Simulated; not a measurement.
# ZnGa2S4 (P-42m): Bi_Zn, q = +1

Aim: the structure, spin and electronic states of Bi_Zn in ZnGa2S4 (P-42m) with charge +1. The model is a cell of 56 host atoms with 1 Zn taken out and 1 Bi put in.

Main program and level: unnamed code; plane-wave PAW DFT, PBEsol; relaxation and single points of a defect supercell at fixed charge in a uniform background.

### 1. Set-up

The cell holds 56 atoms: 7 Zn, 16 Ga, 32 S and 1 Bi. Cell: a = 10.316 Å, b = 10.316 Å, c = 10.649 Å, α = 90.0°, β = 90.0°, γ = 90.0°. It derives from ZnGa2S4 (space group P-42m). Nearest the centre at fractional (0.500, 0.500, 0.500): Bi50 at 0.00 Å, S34 at 2.32 Å, S21 at 2.32 Å, S11 at 2.32 Å, S54 at 2.32 Å, Ga30 at 3.71 Å, Ga37 at 3.71 Å, Ga24 at 3.71 Å. The cell carries charge +1.

As a file:

```xyz
56
Lattice="10.3158 0.0000 0.0000 0.0000 10.3158 0.0000 0.0000 0.0000 10.6494" Properties=species:S:1:pos:R:3 pbc="T T T"
Zn    0.0000    0.0000    0.0000
Ga    0.0000    2.5790    2.6623
Ga    2.5790    0.0000    2.6623
S     3.7887    3.7887    1.2783
S     1.3692    1.3692    1.2783
S     1.3692    3.7887    4.0464
S     3.7887    1.3692    4.0464
Zn    0.0000    0.0000    5.3247
Ga    0.0000    2.5790    7.9870
Ga    2.5790    0.0000    7.9870
S     3.7887    3.7887    6.6030
S     1.3692    1.3692    6.6030
S     1.3692    3.7887    9.3710
S     3.7887    1.3692    9.3710
Zn    0.0000    5.1579    0.0000
Ga    0.0000    7.7369    2.6623
Ga    2.5790    5.1579    2.6623
S     3.7887    8.9466    1.2783
S     1.3692    6.5271    1.2783
S     1.3692    8.9466    4.0464
S     3.7887    6.5271    4.0464
Zn    0.0000    5.1579    5.3247
Ga    0.0000    7.7369    7.9870
Ga    2.5790    5.1579    7.9870
S     3.7887    8.9466    6.6030
S     1.3692    6.5271    6.6030
S     1.3692    8.9466    9.3710
S     3.7887    6.5271    9.3710
Zn    5.1579    0.0000    0.0000
Ga    5.1579    2.5790    2.6623
Ga    7.7369    0.0000    2.6623
S     8.9466    3.7887    1.2783
S     6.5271    1.3692    1.2783
S     6.5271    3.7887    4.0464
S     8.9466    1.3692    4.0464
Zn    5.1579    0.0000    5.3247
Ga    5.1579    2.5790    7.9870
Ga    7.7369    0.0000    7.9870
S     8.9466    3.7887    6.6030
S     6.5271    1.3692    6.6030
S     6.5271    3.7887    9.3710
S     8.9466    1.3692    9.3710
Zn    5.1579    5.1579    0.0000
Ga    5.1579    7.7369    2.6623
Ga    7.7369    5.1579    2.6623
S     8.9466    8.9466    1.2783
S     6.5271    6.5271    1.2783
S     6.5271    8.9466    4.0464
S     8.9466    6.5271    4.0464
Bi    5.1579    5.1579    5.3247
Ga    5.1579    7.7369    7.9870
Ga    7.7369    5.1579    7.9870
S     8.9466    8.9466    6.6030
S     6.5271    6.5271    6.6030
S     6.5271    8.9466    9.3710
S     8.9466    6.5271    9.3710
```

The host's dielectric constants go in as inputs: (6.37, 6.37, 6.30) for the electrons alone, (9.81, 9.81, 9.20) with the ions, computed on the host (DFPT, PBEsol).

The cell's shortest repeat is 10.3 Å.

### 2. Relaxing the atoms, PBEsol

Random displacements of about 0.03 Å break the site symmetry at the start, so that the relaxation can reach a distorted minimum if there is one. Forces are taken at the zone centre alone. The cell holds 1 electron fewer than the neutral one, with a uniform background that keeps it neutral on the whole.

Contents of qp1.relax/input.yaml:

```yaml
crystal:
  lattice:
    - [5.15790127, 0.0, 0.0]
    - [0.0, 5.15790127, 0.0]
    - [0.0, 0.0, 5.32468089]
  atoms:
    - { symbol: Zn, position: [0.0, 0.0, 0.0] }
    - { symbol: Ga, position: [0.0, 0.5, 0.5] }
    - { symbol: Ga, position: [0.5, 0.0, 0.5] }
    - { symbol: S, position: [0.73454701, 0.73454701, 0.24007607] }
    - { symbol: S, position: [0.26545299, 0.26545299, 0.24007607] }
    - { symbol: S, position: [0.26545299, 0.73454701, 0.75992393] }
    - { symbol: S, position: [0.73454701, 0.26545299, 0.75992393] }
  supercell: [2, 2, 2]
  defects: [{ substitution: { at: 49, symbol: Bi } }]
total_charge: 1
basis:
  ecutwfc: 420
  xc_grid: 2
hamiltonian:
  xc: pbesol
kpoints:
  mp_grid: { grid: [1, 1, 1] }
scf:
  occupations: { method: fixed }
  max_iter: 100
output:
  forces: true
  charged_corrections: { epsilon: [6.37, 6.37, 6.3], static_epsilon: [9.81, 9.81, 9.2] }
relax:
  f_tol: 0.01
  max_steps: 80
  random_displacement: { amplitude: 0.03, seed: 819 }
checkpoint:
  write: "../qp1.relax.run"
  compress: false
  write_wavefunctions: true
  write_every: 100000
```

Run with:

```bash
$ dft run input.yaml --threads 4 --pin off --max-ram 6594MiB --backend cpu --events-out ev --progress --plain --runs-dir out
```

Numbers of over 12 decimals in the logs are rounded to 6 here.

Output:

```text
[... repeated set-up lines and file paths are left out, and long positions are rounded to six places ...]
Engine: dft, aarch64-unknown-linux-gnu
Pseudopotentials: kind: paw
Pseudopotential: Zn, paw, valence charge 12, recommended cutoff 420 eV (normal), Zn.paw
Pseudopotential: Ga, paw, valence charge 13, recommended cutoff 420 eV (normal), Ga.paw
Pseudopotential: S, paw, valence charge 6, recommended cutoff 420 eV (normal), S.paw
Pseudopotential: Bi, paw, valence charge 15, recommended cutoff 420 eV (normal), Bi.paw
Functional definition: PBEsol
  exchange = pbesol_x
  correlation = pbesol_c
Crystal: 56 atoms, lattice volume = 1133.260 Å³
Basis set: ecut = 420 eV, 22207 PW (Γ), exchange–correlation on 144×144×144 points (8 copies of the dense FFT grid, shifted against one another)
Bands: 305, of which v1, the nominal top of the filled ones, is band 249 counted from 1 (248 counted from 0)
Symmetry: 1 space group operations
k-points: 1
Non-local potential: Zn, projectors of the file, l = 0: 2, l = 1: 2, l = 2: 3, l = 3: 1
Non-local potential: Ga, projectors of the file, l = 0: 2, l = 1: 2, l = 2: 3, l = 3: 1
Non-local potential: S, projectors of the file, l = 0: 2, l = 1: 2, l = 2: 2
Non-local potential: Bi, projectors of the file, l = 0: 2, l = 1: 2, l = 2: 2, l = 3: 2
PAW form: soft (Blöchl's): semilocal exchange-correlation on the pseudo side does not see the compensation charge
PAW frozen core: Zn, regenerated for the run's functional, and the local potential with it (the file was generated under x = pbe(κ = 0.804, μ = 0.219515), c = pbe(β = 0.066725))
PAW frozen core: Ga, regenerated for the run's functional, and the local potential with it (the file was generated under x = pbe(κ = 0.804, μ = 0.219515), c = pbe(β = 0.066725))
PAW frozen core: S, regenerated for the run's functional, and the local potential with it (the file was generated under x = pbe(κ = 0.804, μ = 0.219515), c = pbe(β = 0.066725))
PAW frozen core: Bi, regenerated for the run's functional, and the local potential with it (the file was generated under x = pbe(κ = 0.804, μ = 0.219515), c = pbe(β = 0.066725))
PAW one-centre angular grid: Zn, 590 points (default); XC on 64 Gauss nodes
PAW one-centre angular grid: Ga, 590 points (default); XC on 64 Gauss nodes
PAW one-centre angular grid: S, 110 points (default); XC on 64 Gauss nodes
PAW one-centre angular grid: Bi, 590 points (default); XC on 64 Gauss nodes
Initial density: superposition of atomic densities (neutral atoms scaled as one to the charged cell's electrons: chi_scale 0, normalization atom), corrected by the library's trained network
Initial wavefunctions: pseudopotential atomic-orbital guess
Functional: x = pbesol(κ = 0.804, μ = 0.123457), c = pbesol(β = 0.046)
SCF iter   1: F=—  HF=-123457.389908 eV  |F-HF|=—  |Δ(HF+E_count)|=         —  Δρ=6.52e-3  dr2=6.81e-1  ethr=1.77e-3  ⟨swp⟩=5.0  Hψ=964  notcnv=0  defer=53
preconditioner: auto → Resta (q_TF=auto, 2.379 Å⁻¹)  ε∞=4.4  [insulator: Δε(μ)=1.009 eV  Ē_g=13.407 eV  n_scr=252 (ndim 8)  ℏωp=24.6 eV  f_vac=0.007  ε∞_Penn≈4.4]
SCF iter   2: F=—  HF=-123457.199375 eV  |F-HF|=—  |Δ(HF+E_count)|=   1.91e-1  Δρ=2.06e-3  dr2=7.02e-2  ethr=1.37e-4  ⟨swp⟩=2.0  Hψ=462  notcnv=0  defer=53
SCF iter   3: F=—  HF=-123457.174489 eV  |F-HF|=—  |Δ(HF+E_count)|=   2.49e-2  Δρ=1.32e-3  dr2=2.00e-2  ethr=1.41e-5  ⟨swp⟩=2.0  Hψ=504  notcnv=0  defer=54
SCF iter   4: F=—  HF=-123457.168473 eV  |F-HF|=—  |Δ(HF+E_count)|=   6.02e-3  Δρ=4.86e-4  dr2=2.12e-3  ethr=4.02e-6  ⟨swp⟩=2.0  Hψ=494  notcnv=0  defer=54
SCF iter   5: F=—  HF=-123457.169074 eV  |F-HF|=—  |Δ(HF+E_count)|=   6.01e-4  Δρ=2.50e-4  dr2=4.88e-4  ethr=4.25e-7  ⟨swp⟩=2.0  Hψ=502  notcnv=0  defer=54
SCF iter   6: F=—  HF=-123457.168847 eV  |F-HF|=—  |Δ(HF+E_count)|=   2.27e-4  Δρ=7.01e-5  dr2=5.93e-5  ethr=9.81e-8  ⟨swp⟩=2.0  Hψ=500  notcnv=0  defer=54
SCF iter   7: F=—  HF=-123457.168838 eV  |F-HF|=—  |Δ(HF+E_count)|=   8.88e-6  Δρ=2.02e-5  dr2=7.48e-6  ethr=1.19e-8  ⟨swp⟩=2.0  Hψ=499  notcnv=0  defer=54
SCF iter   8: F=—  HF=-123457.168843 eV  |F-HF|=—  |Δ(HF+E_count)|=   5.50e-6  Δρ=1.86e-5  dr2=3.07e-6  ethr=5.02e-10  ⟨swp⟩=4.0  Hψ=972  notcnv=0
SCF iter   9: F=-123457.168842 eV  HF=-123457.168842 eV  |F-HF|=2.02e-7  |Δ(HF+E_count)|=   1.08e-6  Δρ=5.03e-6  dr2=2.30e-7  ethr=5.02e-10  ⟨swp⟩=4.0  Hψ=929  notcnv=0
SCF 1 converged in 9 iterations: F = -123457.168842 eV  dr2 = 2.30e-7
  greatest PAW one-centre occupation: 0.995 electrons in one spin orbital (limit 2), on the Ga atom at site 51 (counted from 0), in its partial waves of l = 2
relax step   1: F+E_penalty+E_count = -123457.16884216 eV  Δ(F+E_penalty+E_count) = +0.000e0 eV  max|allowed force component| = 3.466e0 eV/Å  Δτ_max = 0.0000 Å  (9 SCF iters, dr2 threshold 2.50e-6 eV, accepted)
[... the SCF cycles and remarks between the steps are left out from here to the last step ...]
relax step   2: F+E_penalty+E_count = -123460.04949938 eV  Δ(F+E_penalty+E_count) = -2.881e0 eV  max|allowed force component| = 1.271e0 eV/Å  Δτ_max = 0.1950 Å  (6 SCF iters, dr2 threshold 1.00e-4 eV, accepted)
relax step   3: F+E_penalty+E_count = -123460.67311325 eV  Δ(F+E_penalty+E_count) = -6.236e-1 eV  max|allowed force component| = 1.141e-1 eV/Å  Δτ_max = 0.1665 Å  (6 SCF iters, dr2 threshold 1.00e-4 eV, accepted)
relax step   4: F+E_penalty+E_count = -123460.68923952 eV  Δ(F+E_penalty+E_count) = -1.613e-2 eV  max|allowed force component| = 4.062e-2 eV/Å  Δτ_max = 0.0312 Å  (7 SCF iters, dr2 threshold 8.14e-7 eV, accepted)
relax step   5: F+E_penalty+E_count = -123460.69141629 eV  Δ(F+E_penalty+E_count) = -2.177e-3 eV  max|allowed force component| = 4.946e-3 eV/Å  Δτ_max = 0.0119 Å  (7 SCF iters, dr2 threshold 1.03e-7 eV, accepted)
iter 1 solved again at ethr=6.08e-12 eV; its pass at ethr=3.10e-3 eV (dr2=3.03e-8 eV) is discarded
SCF iter   1: F=—  HF=-123460.692356 eV  |F-HF|=—  |Δ(HF+E_count)|=         —  Δρ=1.77e-6  dr2=3.05e-8  ethr=6.08e-12  ⟨swp⟩=1.0  Hψ=768  notcnv=0  defer=49
SCF iter   2: F=—  HF=-123460.691416 eV  |F-HF|=—  |Δ(HF+E_count)|=   9.39e-4  Δρ=8.57e-7  dr2=9.84e-9  ethr=6.08e-12  ⟨swp⟩=4.0  Hψ=966  notcnv=0
SCF iter   3: F=-123460.691416 eV  HF=-123460.691416 eV  |F-HF|=2.04e-9  |Δ(HF+E_count)|=  9.90e-10  Δρ=5.51e-7  dr2=4.80e-9  ethr=1.98e-12  ⟨swp⟩=2.0  Hψ=737  notcnv=0
SCF 6 converged in 3 iterations: F = -123460.691416 eV  dr2 = 4.80e-9
relax step   6: F+E_penalty+E_count = -123460.69141631 eV  Δ(F+E_penalty+E_count) = -2.352e-8 eV  max|allowed force component| = 4.966e-3 eV/Å  Δτ_max = 0.0000 Å  (3 SCF iters, accepted)
NSCF: frozen V_eff on 1 k-points
the band table was solved once a step of the walk had ended and its energy, with any forces and stress, was formed, with the checks that follow a solve (1241 applications of the Hamiltonian). They found nothing against the state; [...]
SCF converged after 3 iterations
Free energy (F): -123460.691416 eV
Harris-Foulkes:  -123460.691416 eV  (|F-HF|=2.04e-9)
Internal energy: -123460.691416 eV  (E = F + TS)
E sigma→0 (E₀):  -123460.691416 eV
Fermi energy:    5.964918 eV
--- Per-component energies (eV) ---
  E_band       = -1272.512339
  E_kinetic    = 6490.659909
  E_local      = -54895.142253  (includes V_loc(G=0)·N_el)
  E_nonlocal   = 12637.263113
  E_hartree    = 24291.289416
  E_xc         = -5260.302120
  E_vxc        = -4223.269945  (∫ρ·V_xc dr)
  E_paw        = -72969.833380  (= ΣΔE_a)
  E_vpaw       = -9864.596356  (= ΣTr[D̂ρ^β])
  E_aug_tail   = -0.004823  (compensation charges beyond the density's cutoff)
  E_ewald      = -33776.082539
  E_core_change = 21.461260  (= ΣΔE_core)
  E_smearing   = -0.000000  (= −TS)
  E_closure    = -0.000000  (closes the sum)
  E_deformation_potential = 12.701832  (in the stress; not in F)
  Σ components = -123460.691416   (vs F -123460.691416, Δ=0.00e0)
--- Forces (eV/Å), atoms counted from 1 ---
  atom   1  Zn     0.00048838    -0.00042711     0.00029128
  atom   2  Ga     0.00083366    -0.00046714    -0.00111775
  [... 8 atoms left out ...]
  atom  11  S     -0.00200665    -0.00087210    -0.00150634
  [... 5 atoms left out ...]
  atom  17  Ga    -0.00404623    -0.00009543     0.00269887
  [... 3 atoms left out ...]
  atom  21  S     -0.00084893     0.00140743     0.00226911
  [... 2 atoms left out ...]
  atom  24  Ga    -0.00412252    -0.00105563    -0.00252369
  [... 5 atoms left out ...]
  atom  30  Ga     0.00074616    -0.00486400     0.00239760
  [... 3 atoms left out ...]
  atom  34  S      0.00159206    -0.00121301     0.00095905
  [... 2 atoms left out ...]
  atom  37  Ga    -0.00045686    -0.00385950    -0.00238835
  [... 7 atoms left out ...]
  atom  45  Ga     0.00455378    -0.00000279     0.00250817
  [... 4 atoms left out ...]
  atom  50  Bi    -0.00031955     0.00016952     0.00027095
  [... 3 atoms left out ...]
  atom  54  S      0.00135244     0.00142702    -0.00142857
  [... 2 atoms left out ...]
  max |Σ_I F_I| component: 3.23e-6 eV/Å
--- Charged-cell corrections in eV (Makov–Payne, q = +1.000 e, ε = [9.810, 9.810, 9.200]) ---
  F (periodic)     = -123460.691416  (uncorrected; the corrections below are reported, never added to it)
  E_corr1          = +0.203769  (monopole, q²α_M/2ε̄L, of the cell on which ε is isotropic)
  F Makov-Payne    = -123460.487648  (F + E_corr1; no measured alignment; for a localised charge, not one spread in a band: unchecked)
  no potential alignment in this run, which stands beside a crystal: run the host's input off dft write-host-input, and read the two finished runs by dft place-levels (neither reads a slab, a wire or a sheet, whose cell leaves a vacuum)
--- Band table (eV) ---
  k-point 0: bands = ["-16.6054", "-16.5980", "-16.5979", "-16.5739", [... 297 left out ...] "12.2305", "12.2813", "12.3584", "12.3641"]
--- Relaxed structure (6 steps of the walk, 6 accepted, 0 SCFs on fresh bases) ---
  F+E_penalty+E_count = -123460.69141631 eV   max|allowed force component| = 4.966e-3 eV/Å
  atoms:
    - { symbol: Zn, position: [-0.000140, -0.000197, 0.000239] }
    - { symbol: Ga, position: [1.6617876173100232e-5, 0.248567, 0.249748] }
    [... 8 atoms left out ...]
    - { symbol: S, position: [0.347598, 0.347506, 0.635873] }
    [... 5 atoms left out ...]
    - { symbol: Ga, position: [0.242889, 0.499734, 0.242622] }
    [... 3 atoms left out ...]
    - { symbol: S, position: [0.347472, 0.652099, 0.364495] }
    [... 2 atoms left out ...]
    - { symbol: Ga, position: [0.242947, 0.499796, 0.757838] }
    [... 5 atoms left out ...]
    - { symbol: Ga, position: [0.499877, 0.242830, 0.242740] }
    [... 3 atoms left out ...]
    - { symbol: S, position: [0.652125, 0.347529, 0.364710] }
    [... 2 atoms left out ...]
    - { symbol: Ga, position: [0.499874, 0.242794, 0.757779] }
    [... 7 atoms left out ...]
    - { symbol: Ga, position: [0.756805, 0.499801, 0.242750] }
    [... 4 atoms left out ...]
    - { symbol: Bi, position: [0.499797, 0.499886, 0.500232] }
    [... 3 atoms left out ...]
    - { symbol: S, position: [0.652195, 0.652040, 0.635925] }
    [... 2 atoms left out ...]
```

The job ended after 47 s (4 threads of Arm Neoverse V1, shared host; peak memory 1.4 GiB).

Relaxation path:

```
step  energy less that of the first step (eV)  largest force component (eV/Å)
   1                                   0.0000                          3.4655
   2                                  -2.8807                          1.2712
   3                                  -3.5043                          0.1141
   4                                  -3.5204                          0.0406
   5                                  -3.5226                          0.0049
   6                                  -3.5226                          0.0050
```

The atoms that moved most (Å, from the sites as typed, ahead of the random displacement, the mean shift of all atoms taken out):

```
atom      dx      dy      dz  length
 S21  -0.203   0.202  -0.167   0.332
 S54   0.202   0.202   0.167   0.331
 S11  -0.202  -0.202   0.166   0.330
 S34   0.201  -0.201  -0.165   0.329
Ga44  -0.001   0.072  -0.081   0.109
Ga17  -0.072   0.000  -0.081   0.109
Ga51   0.001   0.072   0.081   0.108
Ga52   0.072  -0.001   0.080   0.108
```

The largest force component ends at 0.0050 eV/Å, within the tolerance of 0.01 eV/Å. The energy fell by 3.52 eV, counted from the randomly displaced start.

Neighbours of Bi50 at the end:

```
atom  distance (Å)
 S34         2.650
 S11         2.650
 S54         2.650
 S21         2.650
Ga24         3.814
Ga44         3.814
Ga45         3.814
Ga51         3.814
Ga17         3.814
Ga30         3.815
Ga52         3.815
Ga37         3.815
```

(Continued in part 2 of 2.)

[Logs are printed without paths, hosts, clocks, repeated set-up lines and the standing remarks that a program may print on its own settings, such as how far it seeks lower states.]

[Hosts, paths, dates, database ids (printed as entryN), source tags and the programs' standing remarks are cut or masked in the printed files.]

[A defect's name tells the site on which it was built; relaxed atoms can leave that site.]

[For some hosts the program warned that the k-mesh of the response run may be too coarse for force constants and the static dielectric constant; such warnings are not shown here.]
